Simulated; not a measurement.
# Where V_Cs puts its levels in the gap of CsCaF3 (Pm-3m)

Charge states of V_Cs in CsCaF3 (Pm-3m), set against the band edges. Model: a cell of 60 host atoms with 1 Cs taken out.

Program: an electronic-structure code. Level of theory: place-levels on PBEsol runs: charge-transition levels and formation energies with image-charge correction and potential alignment at the atomic sites. Results are calculated unless marked as measured.

## (1) The structure

The cell holds 59 atoms: 11 Cs, 12 Ca and 36 F. Its edges and angles: a = 10.048 Å, b = 12.710 Å, c = 8.987 Å, α = 90.0°, β = 90.0°, γ = 108.4°. It derives from CsCaF3 (space group Pm-3m). Nearest the centre at fractional (0.667, 0.667, 0.500): F42 at 3.18 Å, F56 at 3.18 Å, F57 at 3.18 Å, F30 at 3.18 Å, F53 at 3.18 Å, F39 at 3.18 Å, F38 at 3.18 Å, F52 at 3.18 Å.

Structure file:

```xyz
59
Lattice="8.9875 4.4937 0.0000 -8.9875 8.9875 0.0000 0.0000 0.0000 8.9875" Properties=species:S:1:pos:R:3 pbc="T T T"
Cs    0.0000    0.0000    0.0000
Cs    0.0000    4.4937    0.0000
Cs    4.4937    4.4937    0.0000
Ca   -2.2469    2.2469    2.2469
Ca    2.2469    2.2469    2.2469
Ca    2.2469    6.7406    2.2469
F     0.0000    2.2469    2.2469
F     4.4937    2.2469    2.2469
F     4.4937    6.7406    2.2469
F    -2.2469    4.4937    2.2469
F     2.2469    4.4937    2.2469
F     6.7406    4.4937    2.2469
F    -2.2469    2.2469    0.0000
F     2.2469    2.2469    0.0000
F     2.2469    6.7406    0.0000
Cs    0.0000    0.0000    4.4937
Cs    0.0000    4.4937    4.4937
Cs    4.4937    4.4937    4.4937
Ca   -2.2469    2.2469    6.7406
Ca    2.2469    2.2469    6.7406
Ca    2.2469    6.7406    6.7406
F     0.0000    2.2469    6.7406
F     4.4937    2.2469    6.7406
F     4.4937    6.7406    6.7406
F    -2.2469    4.4937    6.7406
F     2.2469    4.4937    6.7406
F     6.7406    4.4937    6.7406
F    -2.2469    2.2469    4.4937
F     2.2469    2.2469    4.4937
F     2.2469    6.7406    4.4937
Cs   -4.4937    4.4937    0.0000
Cs   -4.4937    8.9875    0.0000
Cs    0.0000    8.9875    0.0000
Ca   -6.7406    6.7406    2.2469
Ca   -2.2469    6.7406    2.2469
Ca   -2.2469   11.2343    2.2469
F    -4.4937    6.7406    2.2469
F     0.0000    6.7406    2.2469
F     0.0000   11.2343    2.2469
F    -6.7406    8.9875    2.2469
F    -2.2469    8.9875    2.2469
F     2.2469    8.9875    2.2469
F    -6.7406    6.7406    0.0000
F    -2.2469    6.7406    0.0000
F    -2.2469   11.2343    0.0000
Cs   -4.4937    4.4937    4.4937
Cs   -4.4937    8.9875    4.4937
Ca   -6.7406    6.7406    6.7406
Ca   -2.2469    6.7406    6.7406
Ca   -2.2469   11.2343    6.7406
F    -4.4937    6.7406    6.7406
F     0.0000    6.7406    6.7406
F     0.0000   11.2343    6.7406
F    -6.7406    8.9875    6.7406
F    -2.2469    8.9875    6.7406
F     2.2469    8.9875    6.7406
F    -6.7406    6.7406    4.4937
F    -2.2469    6.7406    4.4937
F    -2.2469   11.2343    4.4937
```

Known beforehand: the electronic dielectric constant, 2.41, and the static one, 9.75, from a response run on this crystal (DFPT, PBEsol) at that run's own cell.

The cell's shortest repeat is 9.0 Å.

## (2) The runs of each charge state

Levels follow from differences of total energies between charge states, each relaxed by itself.

Each atom starts 0.05 Å or so off its site in a random direction: a symmetric start keeps its symmetry, and would miss off-centre moves and Jahn–Teller distortions. Forces are taken at one point at (¼, ¼, ¼). The cell holds 1 electron more than the neutral one, with a uniform background that keeps it neutral on the whole.

The sampling was tested on the host first: at the k-points planned (1x1x1 shifted 0.25 0.25 0.25) its energy lies 0.000 eV an atom from the dense-mesh value, under the bound of 0.02 eV set for this test; that bounds the host's error, not the defect's.

One state's input; the others differ in charge, spin, start and seed, and in occupations where the table says so.

qm1.relax/input.yaml reads:

```yaml
crystal:
  lattice:
    - [8.98746522, 4.49373261, 0.0]
    - [-4.49373261, 4.49373261, 0.0]
    - [0.0, 0.0, 4.49373261]
  atoms:
    - { symbol: Cs, position: [0.0, 0.0, 0.0] }
    - { symbol: Cs, position: [0.33333333, 0.66666667, 0.0] }
    - { symbol: Cs, position: [0.66666667, 0.33333333, 0.0] }
    - { symbol: Ca, position: [0.0, 0.5, 0.5] }
    - { symbol: Ca, position: [0.33333333, 0.16666667, 0.5] }
    - { symbol: Ca, position: [0.66666667, 0.83333333, 0.5] }
    - { symbol: F, position: [0.16666667, 0.33333333, 0.5] }
    - { symbol: F, position: [0.5, 0.0, 0.5] }
    - { symbol: F, position: [0.83333333, 0.66666667, 0.5] }
    - { symbol: F, position: [0.16666667, 0.83333333, 0.5] }
    - { symbol: F, position: [0.5, 0.5, 0.5] }
    - { symbol: F, position: [0.83333333, 0.16666667, 0.5] }
    - { symbol: F, position: [0.0, 0.5, 0.0] }
    - { symbol: F, position: [0.33333333, 0.16666667, 0.0] }
    - { symbol: F, position: [0.66666667, 0.83333333, 0.0] }
  supercell: [1, 2, 2]
  defects: [{ vacancy: 47 }]
total_charge: -1
basis:
  ecutwfc: 420
  xc_grid: 2
hamiltonian:
  xc: pbesol
kpoints:
  mp_grid: { grid: [1, 1, 1], shift: [0.25, 0.25, 0.25] }
scf:
  occupations: { method: fixed }
  max_iter: 100
output:
  forces: true
  charged_corrections: { epsilon: 2.41, static_epsilon: 9.75 }
relax:
  f_tol: 0.02
  max_steps: 80
  random_displacement: { amplitude: 0.05, seed: 9967 }
checkpoint:
  write: "../qm1.relax.run"
  compress: false
  write_wavefunctions: true
  write_every: 100000
```

On the command line:

```sh
$ dft run input.yaml --threads 4 --pin off --max-ram 7536MiB --backend cpu --events-out ev --progress --plain --runs-dir out
```

The relaxed structure is kept and the sampling changed to a 2×2×2 shifted mesh.

The run of this state that the levels use, under PBEsol:

qm1.point/input.yaml reads:

```yaml
crystal:
  checkpoint: "../qm1.relax.run"
  host: checkpoint
total_charge: -1
basis:
  ecutwfc: 420
  xc_grid: 2
hamiltonian:
  xc: pbesol
kpoints:
  mp_grid: { grid: [2, 2, 2], shift: [0.5, 0.5, 0.5] }
scf:
  occupations: { method: fermi_dirac, width: 0.01 }
  max_iter: 100
output:
  forces: true
  eigenvalues: true
  charged_corrections:
    epsilon: 2.41
    static_epsilon: 9.75
    defect_position: [0.666667, 0.666667, 0.5]
  eigenstates: { localisation: true }
  populations: true
  band_densities: [{ bands: [v1, v1] }, { bands: [c1, c1] }]
  write_density: true
  write_potential: true
  volumetric_format: npy
  elf: true
checkpoint:
  read: "../qm1.relax.run"
  write: "../qm1.point.run"
  compress: false
  write_wavefunctions: false
  write_every: 100000
```

Relaxations under PBEsol at one point at (¼, ¼, ¼); times on 4 threads of Intel Xeon 6975P-C (Granite Rapids), shared host:

| charge | moment (μB) | occupations | outcome | steps | largest displacement against the far atoms (Å) | time |
| --- | --- | --- | --- | --- | --- | --- |
| −1 | 0 | fixed | converged | 5 | 0.14 | 42 s |
| 0 | 1 | fixed | not converged | - | - | 1.7 min |
| 0 | 1 | fermi-dirac | converged | 4 | 0.14 | 2.7 min |
| +1 | 0 | fixed | not converged | - | - | 42 s |
| +1 | 0 | fermi-dirac | converged | 4 | 0.14 | 60 s |
| +1 | 2 | fixed | converged | 4 | 0.15 | 3.2 min |

Single points under PBEsol at a 2×2×2 shifted mesh; times on 4 threads of Intel Xeon 6975P-C (Granite Rapids), shared host:

```
charge  moment (μB)  occupations    outcome     time
    −1            0  fermi-dirac  converged     40 s
     0            1  fermi-dirac  converged  2.9 min
    +1            0  fermi-dirac  converged     79 s
    +1            2  fermi-dirac  converged  5.6 min
```

Distances (Å) from the ideal centre to the nearest atoms after relaxation with PBEsol:

```csv
charge,moment (μB),1.,2.,3.,4.,5.,6.
−1,0,F 3.30,F 3.30,F 3.30,F 3.31,F 3.31,F 3.31
0,1,F 3.30,F 3.30,F 3.30,F 3.31,F 3.31,F 3.31
+1,0,F 3.30,F 3.30,F 3.31,F 3.31,F 3.31,F 3.31
+1,2,F 3.29,F 3.30,F 3.31,F 3.31,F 3.31,F 3.31
```

## (3) Placing the levels, PBEsol

A charged cell interacts with its images and the background, and its potential has another zero than the host's. place-levels removes the first by a point-charge model, screened by the static dielectric constant since the ions have relaxed around the charge, and the second by comparing potentials at atoms far from the defect.

The host is a run of the defect-free crystal in the same cutoffs, grids and k-points, so that basis and sampling errors cancel in part in the differences. Its band edges come from a run of the primitive cell that searches the zone for them. The host is run in a cell of 15 atoms on a matching mesh. Chemical potentials are energies per atom of Cs (bcc), run with the same functional and cutoff.

levels.point.yaml reads:

```yaml
host:
  run: host.point.run
  levels_from: { run: edges.point.run }
states: [qm1.point.run, q0_M1.point.run, qp1.point.run, qp1_M2.point.run]
geometry_from:
  qm1.point.run: qm1.relax.run
  q0_M1.point.run: q0_M1.relax_smeared.run
  qp1.point.run: qp1.relax_smeared.run
  qp1_M2.point.run: qp1_M2.relax.run
chemical_potentials:
  Cs:
    energy: -5585.796162
    dataset: <sha256 of the dataset>
epsilon: 2.41
static_epsilon: 9.75
vertical:
  - { from: qm1.point.run, to: qm1.point_neutral.run }
  - { from: qp1.point.run, to: qp1.point_neutral.run }
  - { from: qp1_M2.point.run, to: qp1_M2.point_neutral.run }
```

On the command line:

```sh
$ dft place-levels levels.point.yaml -- --threads 4 --pin off --max-ram 7536MiB
```

Numbers of over 12 decimals in the logs are rounded to 6 here.

The log of the run:

```text
[... repeated set-up lines and file paths are left out, and long positions are rounded to six places ...]
(+1/0) 0.000 eV above the valence edge (-0.109 eV without the band-filling correction), 7.096 eV under the conduction edge
(0/-1) 0.146 eV above the valence edge, 6.950 eV under the conduction edge
formation energy of charge +1: +6.486 eV with the Fermi level at the valence edge
formation energy of charge 0: +6.486 eV with the Fermi level at the valence edge
formation energy of charge -1: +6.632 eV with the Fermi level at the valence edge
vertical -1 to 0: no energy, since no alignment is typed
  the change from vertical[0].from (qm1.point.run) to vertical[0].to (qm1.point_neutral.run): by its potential at epsilon 2.41 it stands at 0.667 0.667 0.002, with an rms radius of about 6.9 Å (3.8 4.2 3.9 Å across the planes of the cell's vectors); [...]
vertical +1 to 0: no energy, since no alignment is typed
  the change from vertical[1].from (qp1.point.run) to vertical[1].to (qp1.point_neutral.run): by its potential at epsilon 2.41 it is spread over the cell along a vector, with an rms radius of about 8.4 Å (4.6 5.8 3.9 Å across the planes of the cell's [...]
vertical +1 to 0: no energy, since no alignment is typed
  the change from vertical[2].from (qp1_M2.point.run) to vertical[2].to (qp1_M2.point_neutral.run): by its potential at epsilon 2.41 it is spread over the cell along a vector, with an rms radius of about 8.4 Å (4.6 5.8 3.9 Å across the planes of the cell's [...]
  edges by pbesol of host.levels_from (edges.point.run), its mesh sampled to repeats of 26.96 Å (the valence edge +0.030 eV and the conduction edge -0.477 eV from those of the host's own run), gap 7.096 eV; the host is sampled to repeats of 26.96 Å
  the defect's cells are sampled to repeats of 26.96 Å, like sampling
  charge +1: -111888.8382 eV with its correction of -0.407 eV, at epsilon 9.75, aligned at sites: -0.6062 eV, mean over 39 atomic sites at or beyond 4.49 Å from the defect at [0.6667, 0.6667, 0.5000], with +0.000000 for the charge's moments and without [...]
  states[3] (qp1_M2.point.run): levels filled in part (TS 0.032 eV): its energy is of no whole electron's
  charge 0: +0.000 eV for its dipole among its images, +0.000 omitted
  states[1] (q0_M1.point.run): levels filled in part (TS 0.022 eV): its energy is of no whole electron's
  charge -1: -111883.3956 eV with its correction of +0.579 eV, at epsilon 9.75, aligned at sites: -0.3793 eV, mean over 39 atomic sites at or beyond 4.49 Å from the defect at [0.6667, 0.6667, 0.5000], with +0.000000 for the charge's moments and without [...]
  charge +1: states[2] (qp1.point.run) stands 0.044 eV higher, with a moment of 0.00 μB against 2.00
  states[2] (qp1.point.run): levels filled in part (TS 0.048 eV): its energy is of no whole electron's
  of states[3] (qp1_M2.point.run): it parts from the run at its places by a charge that spreads by about 4.6 Å along one vector (1.7 Å or more is wide), by its potential at epsilon 2.41, taken for that of held ions (one typed too small widens it), where the [...]
  of states[0] (qm1.point.run): it parts from the run at its places by a charge that spreads by about 3.9 Å along one vector (1.6 Å or more is wide), by its potential at epsilon 2.41, taken for that of held ions (one typed too small widens it), where the cell [...]
  of states[2] (qp1.point.run): it parts from the run at its places by a charge that spreads by about 4.6 Å along one vector (1.7 Å or more is wide), by its potential at epsilon 2.41, taken for that of held ions (one typed too small widens it), where the cell [...]
  of vertical[0].from (qm1.point.run): it parts from the run at its places by a charge that spreads by about 3.9 Å along one vector (1.6 Å or more is wide), by its potential at epsilon 2.41, taken for that of held ions (one typed too small widens it), where [...]
  vertical[0].to (qm1.point_neutral.run): levels filled in part (TS 0.023 eV): its energy is of no whole electron's
  vertical[1].from (qp1.point.run): levels filled in part (TS 0.048 eV): its energy is of no whole electron's
  of vertical[1].from (qp1.point.run): its displacements don't fall off away from the defect: farther atoms stand 0.011 Å off the host's places. [...]
  vertical[1].to (qp1.point_neutral.run): levels filled in part (TS 0.022 eV): its energy is of no whole electron's
  of vertical[1].to (qp1.point_neutral.run): its displacements don't fall off away from the defect: farther atoms stand 0.011 Å off the host's places. [...]
  vertical[2].from (qp1_M2.point.run): levels filled in part (TS 0.032 eV): its energy is of no whole electron's
  of vertical[2].from (qp1_M2.point.run): it parts from the run at its places by a charge that spreads by about 4.6 Å along one vector (1.7 Å or more is wide), by its potential at epsilon 2.41, taken for that of held ions (one typed too small widens it), [...]
  vertical[2].to (qp1_M2.point_neutral.run): levels filled in part (TS 0.022 eV): its energy is of no whole electron's
```

The job ended after 0.42 s (4 threads of Intel Xeon 6975P-C (Granite Rapids), shared host).

Levels between the charges placed, in eV above the valence top:

```
        gap (eV)  (+1/0)  (0/−1)
PBEsol      7.10    0.00    0.15
```

Corrections by state:

| charge | moment (μB) | image terms and alignment (eV) | band filling (eV) | ε used | over the lowest of its charge, as the program ranks them, band filling apart (eV) |
| --- | --- | --- | --- | --- | --- |
| +1 | 2.0 | -0.407 | -0.109 | 9.75 | 0.000 |
| 0 | 1.0 | 0.000 | - | - | 0.000 |
| −1 | 0.0 | 0.579 | - | 9.75 | 0.000 |
| +1 | 0.0 | -0.400 | - | 9.75 | 0.044 |

The charged structures listed were also run neutral, and place-levels reads from each pair, by the potential or the spins, how wide the charge is by which they differ; that can be the carrier of either run.

```
charge  rms radius (Å)  spread where it is widest against the cell (Å)  wide from (Å)  reading
    +1             8.4                                            4.60           1.65     wide
    −1             6.9                                            3.91           1.56     wide
```

The neutral runs of these pairs need not share the spin of the lowest neutral state, and very wide values only mean spread over the cell.

From the program's caveats on the states, each cut to its opening words:

- charge +1 (2 μB), +1: it parts from the run at its places by a charge that spreads by about 4.6 Å along one vector (1.7 Å or more is wide), by its potential at epsilon 2.41, taken [...]
- charge +1 (2 μB): a band-filling correction moves a carrier to the host's band edge, which changes its energy by -0.109 eV
- charge −1: it parts from the run at its places by a charge that spreads by about 3.9 Å along one vector (1.6 Å or more is wide), by its potential at epsilon 2.41, taken [...]
- charge +1: its displacements don't fall off away from the defect: farther atoms stand 0.011 Å off the host's places

Chemical potentials of the elements' reference phases, run alike. Formation energy by charge state (elemental references; gap 7.10 eV):

| charge | at valence top (eV) | at conduction bottom (eV) | correction included (eV) |
| --- | --- | --- | --- |
| +1 | 6.49 | 13.58 | -0.52 |
| 0 | 6.49 | 6.49 | 0.00 |
| −1 | 6.63 | -0.46 | 0.58 |

(Fermi level (eV), lowest formation energy (eV)): (0.00, 6.49), (0.64, 5.99), (1.29, 5.34), (1.93, 4.70), (2.58, 4.05), (3.22, 3.41), (3.87, 2.76), (4.52, 2.11), (5.16, 1.47), (5.81, 0.83), (6.45, 0.18), (7.10, -0.46)

## (4) What a wrong or other choice does

The levels are placed again with one choice changed, to see how much they rest on it.

levels.try0.yaml is levels.point.yaml with these lines changed:

```diff
-epsilon: 2.41
-static_epsilon: 9.75
+epsilon: 500.0
+static_epsilon: 500.0
```

On the command line:

```sh
$ dft place-levels levels.try0.yaml -- --threads 4 --pin off --max-ram 7536MiB
```

The log of the run:

```text
(+1/0) 0.011 eV above the valence edge, 7.085 eV under the conduction edge
(0/-1) 0.017 eV above the valence edge, 7.079 eV under the conduction edge
formation energy of charge +1: +6.475 eV with the Fermi level at the valence edge
formation energy of charge 0: +6.486 eV with the Fermi level at the valence edge
formation energy of charge -1: +6.503 eV with the Fermi level at the valence edge
vertical -1 to 0: no energy, since no alignment is typed
vertical +1 to 0: no energy, since no alignment is typed
vertical +1 to 0: no energy, since no alignment is typed
[...]
[... the lines on each state left out ...]
```

The job ended after 0.37 s (4 threads of Intel Xeon 6975P-C (Granite Rapids), shared host).

The change: a very large dielectric constant, which removes the point-charge term and changes the alignment.

Levels in eV above the valence top; the changed ones are not the defect's:

```csv
,gap (eV),(+1/0),(0/−1)
changed,7.10,0.01,0.02
as set up,7.10,0.00,0.15
```

The largest shift is 0.13 eV, band-filling terms included.

## (5) Another choice

The levels are placed again with one choice changed, to see how much they rest on it.

levels.try1.yaml is levels.point.yaml with these lines changed:

```diff
-epsilon: 2.41
-static_epsilon: 9.75
+epsilon: 1.0001
+static_epsilon: 1.0001
```

On the command line:

```sh
$ dft place-levels levels.try1.yaml -- --threads 4 --pin off --max-ram 7536MiB
```

The log of the run:

```text
[...]
(0/-1) 1.298 eV above the valence edge, 5.798 eV under the conduction edge
formation energy of charge +1: +6.486 eV with the Fermi level at the valence edge
formation energy of charge 0: +6.486 eV with the Fermi level at the valence edge
formation energy of charge -1: +7.784 eV with the Fermi level at the valence edge
vertical -1 to 0: no energy, since no alignment is typed
vertical +1 to 0: no energy, since no alignment is typed
vertical +1 to 0: no energy, since no alignment is typed
[...]
[... the lines on each state left out ...]
```

It took 0.38 s on 4 threads of Intel Xeon 6975P-C (Granite Rapids), shared host.

The change: no screening of the image charge.

Levels in eV above the valence top; the changed ones are not the defect's:

```
           gap (eV)  (+1/0)  (0/−1)
  changed      7.10    0.00    1.30
as set up      7.10    0.00    0.15
```

The largest shift is 1.15 eV, band-filling terms included.

## (6) Summary of results

| Quantity | Value |
| --- | --- |
| gap of the host | 7.10 eV (PBEsol) |
| level (plus 1/0) | 0.00 eV above the valence top (-0.11 eV above the valence top without the band-filling term) |
| level (0/minus 1) | 0.15 eV above the valence top |
| lowest of the charges placed, just above the valence top (0.02 eV) | 0 |
| lowest of the charges placed, just below the conduction bottom (0.02 eV) | −1 |
| lowest formation energy at mid-gap of the charges run, elemental references | 3.08 eV |

**Reading.** Of the charges placed (−1, 0 and +1), the lowest changes at 0.15 eV (0/−1) above the valence top, in a gap of 7.10 eV. (0/−1) lies nearer to a band edge than the share of the finite-size correction in it (0.58 eV), and that correction holds for a localised charge alone. (0/−1) lies 0.15 eV from a band edge, less than the doubt on such levels. Charges below −1 were not placed, so these runs say nothing of levels that involve them. States placed: +1 at 2 μB and 0 μB; 0 at 1 μB; −1 at 0 μB. Other spin states or structures, where not listed, weren't placed. The program finds carriers beyond a band edge of the host and adds a band-filling term at charge +1 (-0.11 eV); steps to such a charge show no bound level, and a defect level inside a band would be read the same way. What this leaves open: the images are only 9.0 Å apart; PBEsol makes the gap too small and tends to spread out bound carriers; where a gas molecule sets a chemical potential or the host's formation energy, its binding is uncorrected; spin–orbit coupling, which can matter with heavy atoms, is left out.

[Logs are printed without paths, hosts, clocks, repeated set-up lines and the standing remarks that a program may print on its own settings, such as how far it seeks lower states.]

[Hosts, paths, dates, database ids (printed as entryN), source tags and the programs' standing remarks are cut or masked in the printed files.]

[Where a table of states has a column of steps, it counts the stored structures, which are thinned; the runs took as many ionic steps or more.]

[A defect's name tells the site on which it was built; relaxed atoms can leave that site.]

[For some hosts the program warned that the k-mesh of the response run may be too coarse for force constants and the static dielectric constant; such warnings are not shown here.]
